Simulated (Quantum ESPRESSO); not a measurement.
**Magnetic state of KCo2Se2 from several starts**

A self-consistent run ends on one state, which hangs on the start. Several orders of KCo2Se2 are started in Quantum ESPRESSO and their energies compared.

Main program and level: Quantum ESPRESSO 7.5; LDA with U = 3.5 eV on Co d (ortho-atomic projectors); plane waves with GBRV 1.5 LDA potentials, no spin-orbit coupling.

### Step 1. Set-up

It takes space group I4/mmm (No. 139, tetragonal). Conventional cell: a = 3.898 Å, b = 3.898 Å, c = 13.341 Å, α = 90.00°, β = 90.00°, γ = 90.00°. Nearest to K lie 8 Se at 3.41 Å. Nearest to Co lie 4 Se at 2.35 Å. Se has 4 Co at 2.35 Å and 4 K at 3.41 Å nearest. Farther neighbours and most contacts between anions are not listed.

The cell comes from Materials Project 2023-11-01, a database of computed structures, and need not be the stable phase.

### Step 2. Run 1, typed as ferro ++

The signs are those of the starting moments on the seeded atoms, the atoms that are given a moment.

pw.in

```
&CONTROL
  calculation = 'scf'
  prefix = 'pwscf'
  outdir = './tmp'
  pseudo_dir = './pseudo'
  disk_io = 'nowf'
/
&SYSTEM
  ibrav = 0
  celldm(1) = 8
  nat = 5
  ntyp = 3
  ecutwfc = 40
  ecutrho = 280
  nbnd = 40
  occupations = 'smearing'
  smearing = 'fd'
  degauss = 0.00734986
  nspin = 2
  starting_magnetization(1) = 0
  starting_magnetization(2) = 0.1765
  starting_magnetization(3) = 0
/
&ELECTRONS
  conv_thr = 1d-08
  electron_maxstep = 150
  mixing_beta = 0.3
/
ATOMIC_SPECIES
K      39.0983 k_lda_v1.4.uspp.F.UPF
Co     58.9332 co_lda_v1.2.uspp.F.UPF
Se     78.9710 se_lda_v1.uspp.F.UPF
CELL_PARAMETERS alat
  -0.4603387012534    0.4603387012534    1.5756229346634
   0.4603387012534   -0.4603387012534    1.5756229346634
   0.4603387012534    0.4603387012534   -1.5756229346634
ATOMIC_POSITIONS crystal
K       0.0000000000    0.0000000000    0.0000000000
Co      0.2500000000    0.7500000000    0.5000000000
Co      0.7500000000    0.2500000000    0.5000000000
Se      0.3490740000    0.3490740000    0.0000000000
Se      0.6509260000    0.6509260000    0.0000000000
K_POINTS automatic
8 8 8 0 0 0
HUBBARD {ortho-atomic}
U Co-3d 3.5000
```

Started as:

```console
OMP_NUM_THREADS=1 mpirun -n 4 pw.x -nk 4 -in pw.in > pw.out
```

Log:

```text
Program PWSCF v.7.5 starts

     Message from routine setup:
     using ibrav=0 with symmetry is DISCOURAGED, use correct ibrav instead

     K-points division:     npool     =       4
     Subspace diagonalization in iterative solution of the eigenvalue problem:

     G-vector sticks info
     --------------------
     sticks:   dense  smooth     PW     G-vecs:    dense   smooth      PW
     Sum        2921    1671    599                54131    23407    4983

     Using Slab Decomposition

     bravais-lattice index     =            0
     lattice parameter (alat)  =       8.0000  a.u.
     unit-cell volume          =     683.8128 (a.u.)^3
     number of atoms/cell      =            5
     number of atomic types    =            3
     number of electrons       =        55.00
     number of Kohn-Sham states=           40
     kinetic-energy cutoff     =      40.0000  Ry
     charge density cutoff     =     280.0000  Ry
     scf convergence threshold =      1.0E-08
     mixing beta               =       0.3000
     number of iterations used =            8  plain     mixing
     Exchange-correlation= SLA  PZ   NOGX NOGC
                           (   1   1   0   0   0   0   0)
     Hubbard projectors: ortho-atomic
     Hubbard parameters of DFT+U (Dudarev formulation) in eV:
     U(Co-3d) =  3.5000

     Internal variables: lda_plus_u =T, lda_plus_u_kind = 0

     Internal variables: orbital_resolved =F, hub_pot_fix =F, apply_U = F

     celldm(1)=   8.000000  celldm(2)=   0.000000  celldm(3)=   0.000000
     celldm(4)=   0.000000  celldm(5)=   0.000000  celldm(6)=   0.000000

     crystal axes: (cart. coord. in units of alat)
               a(1) = (  -0.460339   0.460339   1.575623 )
               a(2) = (   0.460339  -0.460339   1.575623 )
               a(3) = (   0.460339   0.460339  -1.575623 )

     reciprocal axes: (cart. coord. in units 2 pi/alat)
               b(1) = (  0.000000  1.086157  0.317335 )
               b(2) = (  1.086157  0.000000  0.317335 )
               b(3) = (  1.086157  1.086157  0.000000 )

     PseudoPot. # 1 for K  read from file:
     k_lda_v1.4.uspp.F.UPF
     Pseudo is Ultrasoft + core correction, Zval =  9.0
     Generated by new atomic code, or converted to UPF format
     Using radial grid of  841 points,  6 beta functions with:
                l(1) =   0
                l(2) =   0
                l(3) =   1
                l(4) =   1
                l(5) =   2
                l(6) =   2
     Q(r) pseudized with  6 coefficients,  rinner =    1.500   1.500   1.500
                                                       1.500   1.500

     PseudoPot. # 2 for Co read from file:
     co_lda_v1.2.uspp.F.UPF
     Pseudo is Ultrasoft + core correction, Zval = 17.0
     Generated by new atomic code, or converted to UPF format
     Using radial grid of  863 points,  6 beta functions with:
                l(1) =   0
                l(2) =   0
                l(3) =   1
                l(4) =   1
                l(5) =   2
                l(6) =   2
     Q(r) pseudized with  8 coefficients,  rinner =    1.200   1.200   1.200
                                                       1.200   1.200

     PseudoPot. # 3 for Se read from file:
     se_lda_v1.uspp.F.UPF
     Pseudo is Ultrasoft + core correction, Zval =  6.0
     Generated by new atomic code, or converted to UPF format
     Using radial grid of  877 points,  6 beta functions with:
                l(1) =   0
                l(2) =   0
                l(3) =   1
                l(4) =   1
                l(5) =   2
                l(6) =   2
     Q(r) pseudized with  8 coefficients,  rinner =    1.300   1.300   1.300
                                                       1.300   1.300

     atomic species   valence    mass     pseudopotential
     K                 9.00    39.09830     K ( 1.00)
     Co               17.00    58.93320     Co( 1.00)
     Se                6.00    78.97100     Se( 1.00)

     Starting magnetic structure
     atomic species   magnetization
     K               0.000
     Co              0.176
     Se              0.000

     16 Sym. Ops., with inversion, found

   Cartesian axes

     site n.     atom                  positions (alat units)
         1        K      tau(   1) = (   0.0000000   0.0000000   0.0000000  )
         2        Co     tau(   2) = (   0.4603387  -0.0000000   0.7878115  )
         3        Co     tau(   3) = (  -0.0000000   0.4603387   0.7878115  )
         4        Se     tau(   4) = (   0.0000000   0.0000000   1.1000180  )
         5        Se     tau(   5) = (   0.0000000   0.0000000   2.0512279  )

     number of k points=    59  Fermi-Dirac smearing, width (Ry)=  0.0073
                       cart. coord. in units 2pi/alat
        k(    1) = (   0.0000000   0.0000000   0.0000000), wk =   0.0019531
        k(    2) = (   0.1357696   0.1357696   0.0000000), wk =   0.0078125
        k(    3) = (   0.2715392   0.2715392   0.0000000), wk =   0.0078125
        k(    4) = (   0.4073088   0.4073088   0.0000000), wk =   0.0078125
        k(    5) = (  -0.5430784  -0.5430784   0.0000000), wk =   0.0039062
        [... 54 further k-points ...]

     Dense  grid:    54131 G-vectors     FFT dimensions: (  75,  75,  75)

     Smooth grid:    23407 G-vectors     FFT dimensions: (  60,  60,  60)

     Check: negative core charge=   -0.000015
     Generating pointlists ...
     new r_m :   0.3326 (alat units)  2.6606 (a.u.) for type    1
     new r_m :   0.2294 (alat units)  1.8355 (a.u.) for type    2
     new r_m :   0.2294 (alat units)  1.8355 (a.u.) for type    3

     Initial potential from superposition of free atoms

     starting charge      52.4971, renormalised to      55.0000

     STARTING HUBBARD OCCUPATIONS:

     =================== HUBBARD OCCUPATIONS ===================
     ------------------------ ATOM    2 ------------------------
     Tr[ns(  2)] (up, down, total) =   5.00000  2.00000  7.00000
     Atomic magnetic moment for atom   2 =   3.00000
     [... lines left out ...]
     ------------------------ ATOM    3 ------------------------
     Tr[ns(  3)] (up, down, total) =   5.00000  2.00000  7.00000
     Atomic magnetic moment for atom   3 =   3.00000
     [... lines left out ...]
     Number of occupied Hubbard levels =   14.0000

     Atomic wfc used for Hubbard projectors are orthogonalized

     Starting wfcs are   42 randomized atomic wfcs

     Self-consistent Calculation

     iteration #  1     ecut=    40.00 Ry     beta= 0.30
     Davidson diagonalization with overlap
     ethr =  1.00E-02,  avg # of iterations =  6.3

     =================== HUBBARD OCCUPATIONS ===================
     ------------------------ ATOM    2 ------------------------
     Tr[ns(  2)] (up, down, total) =   3.82354  0.90329  4.72683
     Atomic magnetic moment for atom   2 =   2.92025
     [... lines left out ...]
     ------------------------ ATOM    3 ------------------------
     Tr[ns(  3)] (up, down, total) =   3.82354  0.90329  4.72683
     Atomic magnetic moment for atom   3 =   2.92025
     [... lines left out ...]
     Number of occupied Hubbard levels =    9.4537

     total energy              =    -732.10600887 Ry
     estimated scf accuracy    <      22.21981228 Ry

     total magnetization       =     5.46 Bohr mag/cell
     absolute magnetization    =     6.09 Bohr mag/cell

     iteration #  2     ecut=    40.00 Ry     beta= 0.30
     Davidson diagonalization with overlap
     ethr =  1.00E-02,  avg # of iterations =  3.1

     total energy              =    -737.80181874 Ry
     estimated scf accuracy    <      28.44789984 Ry

     total magnetization       =     0.21 Bohr mag/cell
     absolute magnetization    =     0.44 Bohr mag/cell

     iteration #  3     ecut=    40.00 Ry     beta= 0.30
     Davidson diagonalization with overlap
     ethr =  1.00E-02,  avg # of iterations =  2.0

     total energy              =    -739.68780666 Ry
     estimated scf accuracy    <       0.67211945 Ry

     total magnetization       =     4.31 Bohr mag/cell
     absolute magnetization    =     4.37 Bohr mag/cell

     [... further iterations left out ...]

     iteration # 20     ecut=    40.00 Ry     beta= 0.30
     Davidson diagonalization with overlap
     ethr =  1.13E-10,  avg # of iterations =  2.3

     total energy              =    -739.83762215 Ry
     estimated scf accuracy    <       0.00000005 Ry

     total magnetization       =     4.60 Bohr mag/cell
     absolute magnetization    =     4.69 Bohr mag/cell

     iteration # 21     ecut=    40.00 Ry     beta= 0.30
     Davidson diagonalization with overlap
     ethr =  9.72E-11,  avg # of iterations =  2.8

     total energy              =    -739.83762206 Ry
     estimated scf accuracy    <       0.00000003 Ry

     total magnetization       =     4.60 Bohr mag/cell
     absolute magnetization    =     4.69 Bohr mag/cell

     iteration # 22     ecut=    40.00 Ry     beta= 0.30
     Davidson diagonalization with overlap
     ethr =  6.27E-11,  avg # of iterations =  4.6

     total energy              =    -739.83762239 Ry
     estimated scf accuracy    <       0.00000001 Ry

     total magnetization       =     4.60 Bohr mag/cell
     absolute magnetization    =     4.69 Bohr mag/cell

     iteration # 23     ecut=    40.00 Ry     beta= 0.30
     Davidson diagonalization with overlap
     ethr =  1.88E-11,  avg # of iterations =  3.6

     Magnetic moment per site  (integrated on atomic sphere of radius R)
     atom   1 (R=0.333)  charge=  8.0483  magn=  0.0284
     atom   2 (R=0.229)  charge= 15.3053  magn=  1.9878
     atom   3 (R=0.229)  charge= 15.3053  magn=  1.9878
     atom   4 (R=0.229)  charge=  3.4019  magn=  0.1292
     atom   5 (R=0.229)  charge=  3.4019  magn=  0.1292

     End of self-consistent calculation

     =================== HUBBARD OCCUPATIONS ===================
     ------------------------ ATOM    2 ------------------------
     Tr[ns(  2)] (up, down, total) =   4.85400  2.87437  7.72837
     Atomic magnetic moment for atom   2 =   1.97963
     [... lines left out ...]
     ------------------------ ATOM    3 ------------------------
     Tr[ns(  3)] (up, down, total) =   4.85400  2.87437  7.72837
     Atomic magnetic moment for atom   3 =   1.97963
     [... lines left out ...]
     Number of occupied Hubbard levels =   15.4567

     Number of k-points >= 100: set verbosity='high' to print the bands.

     the Fermi energy is     8.6654 ev

!    total energy              =    -739.83762246 Ry
     estimated scf accuracy    <          1.6E-09 Ry
     smearing contrib. (-TS)   =      -0.00900482 Ry
     internal energy E=F+TS    =    -739.82861764 Ry

     The total energy is F=E-TS. E is the sum of the following terms:
     one-electron contribution =    -659.34512302 Ry
     hartree contribution      =     350.14482549 Ry
     xc contribution           =    -132.36994441 Ry
     ewald contribution        =    -298.57658424 Ry
     Hubbard energy            =       0.31820854 Ry

     total magnetization       =     4.60 Bohr mag/cell
     absolute magnetization    =     4.69 Bohr mag/cell

     convergence has been achieved in  23 iterations

=------------------------------------------------------------------------------=
   JOB DONE.
=------------------------------------------------------------------------------=
```

It took 4 min on 4 MPI ranks of Intel Xeon Platinum 8559C (Emerald Rapids), shared host; peak memory 0.9 GiB.

Spin moment in the atom's sphere by atom:

| atom | spin moment in the atom's sphere (μB) |
| --- | --- |
| K1 | 0.03 |
| Co2 | 1.99 |
| Co3 | 1.99 |
| Se4 | 0.13 |
| Se5 | 0.13 |

Read from the output:

- smearing term TS: 0.1225 eV
- magnetization: 4.598 μB
- absolute magnetization: 4.689 μB
- final state: ferromagnetic

(Part 1 of 2 ends here.)

[Logs and program files are shortened in this print: banners, set-up blocks, solver, clock and traceback lines can be left out without a mark of their own.]

[Logs are printed without paths, hosts, clocks, repeated set-up lines and the standing remarks that a program may print on its own settings, such as how far it seeks lower states.]

[Hosts, paths, dates, database ids (printed as entryN), source tags and the programs' standing remarks are cut or masked in the printed files.]

[Where a cell is said to come from a database of computed structures, the database is the Materials Project.]
